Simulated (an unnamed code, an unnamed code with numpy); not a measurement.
# BP: Seebeck coefficient, 900 K against p-type doping, fitted and tested on a withheld row

System: BP, 1 B and 1 P in the cell, space group F-43m. Cell as run: a = 3.209, b = 3.209, c = 3.209 Å, angles 60.0, 60.0, 60.0°, 2 atoms. From the study “BP: band edges, effective masses and transport”.

Method: DFT LDA, scalar-relativistic, plane waves, norm-conserving pseudopotentials (unnamed code). Settings shared by all rows: cutoff 1034.03 eV, Gaussian occupations. At 300 K and 1e18 cm⁻³ the holes give a Lorenz number of 2.41e-8 V²/K², against 1.86e-8 for one parabolic band: non-parabolic or further bands raise it, and so does an edge that the interpolation resolves poorly, so the value is rough. Semilocal functionals usually give gaps that are too small, and light masses that are too light along with them. The cell is held at the given size, where this functional leaves a pressure of -5.5 GPa; gaps, masses and elastic constants belong to that cell. Without spin–orbit coupling the valence top is threefold; the coupling would split off one band and change the heavy-hole masses.

Boltzmann transport in rigid bands with a constant relaxation time, without phonon drag. Mean of the diagonal.

Results; the value marked ? is withheld:

| p-type doping (cm⁻³) | Seebeck coefficient, 900 K (μV/K) |
| --- | --- |
| 1.000e17 | 402.7 |
| 1.000e18 | 659.9 |
| 3.000e18 | 576.9 |
| 1.000e19 | ? |
| 3.000e19 | 381.1 |
| 1.000e20 | 279.9 |
| 3.000e20 | 190.9 |
| 1.000e21 | 104.3 |

**Question.** Choose a law, fit it, and give the withheld Seebeck coefficient, 900 K (p-type doping = 1.000e19 cm⁻³).

**Law.** For a non-degenerate semiconductor the Seebeck coefficient moves by (k/e) ln 10 = 198 μV/K for each decade of carriers, a straight line in log10 n. Only rows with |S| over 200 μV/K (a picked bound, near the onset of degeneracy) and past any maximum of |S| are used. In symbols, S = c0 + c1 log10 n, with Seebeck coefficient, 900 K in μV/K.

**Fit.** Least squares on 3 rows: the means are 19.318 for log10 n and 412.633 for the value; the sums about the means are Sxx = 1.19769 and Sxy = -233.686. So c1 = Sxy/Sxx = -195.115 and c0 = 412.633 − c1 × 19.318 = 4181.86.

| p-type doping (cm⁻³) | log10 n | computed | fit | computed − fit |
| --- | --- | --- | --- | --- |
| 3.000e18 | 18.477 | 576.9 | 576.72 | 0.18 |
| 3.000e19 | 19.477 | 381.1 | 381.61 | -0.51 |
| 1.000e20 | 20 | 279.9 | 279.56 | 0.34 |

The slope is -195 μV/K a decade, 98 % of the non-degenerate 198.

**Prediction.** At p-type doping = 1.000e19 cm⁻³, log10 n = 19, so the law predicts 474.67 μV/K. The computed value is 474.8 μV/K, 0.13 above the prediction (under 0.1 % of it). The row lies between fitted rows, so this is an interpolation.

Measured cost of this study's runs, whether or not they are used above (unnamed code, LDA, BP, 2 atoms, cutoff 1034 eV), all on 8 threads of Arm Neoverse V2, shared host:

| run | k-mesh | dense mesh | runs | wall time |
| --- | --- | --- | --- | --- |
| SCF | 6×6×6 | – | 1 | 0.25 s |
| SCF | 10×10×10 | – | 1 | 0.67 s |
| SCF, dense-mesh levels and bands, from a saved state | 10×10×10 | 18×18×18 | 1 | 2 s |
| SCF and states at listed k-points, from a saved state | 10×10×10 | – | 3 | 0.74 to 1.3 s each |

[Hosts, paths, dates, database ids (printed as entryN), source tags and the programs' standing remarks are cut or masked in the printed files.]
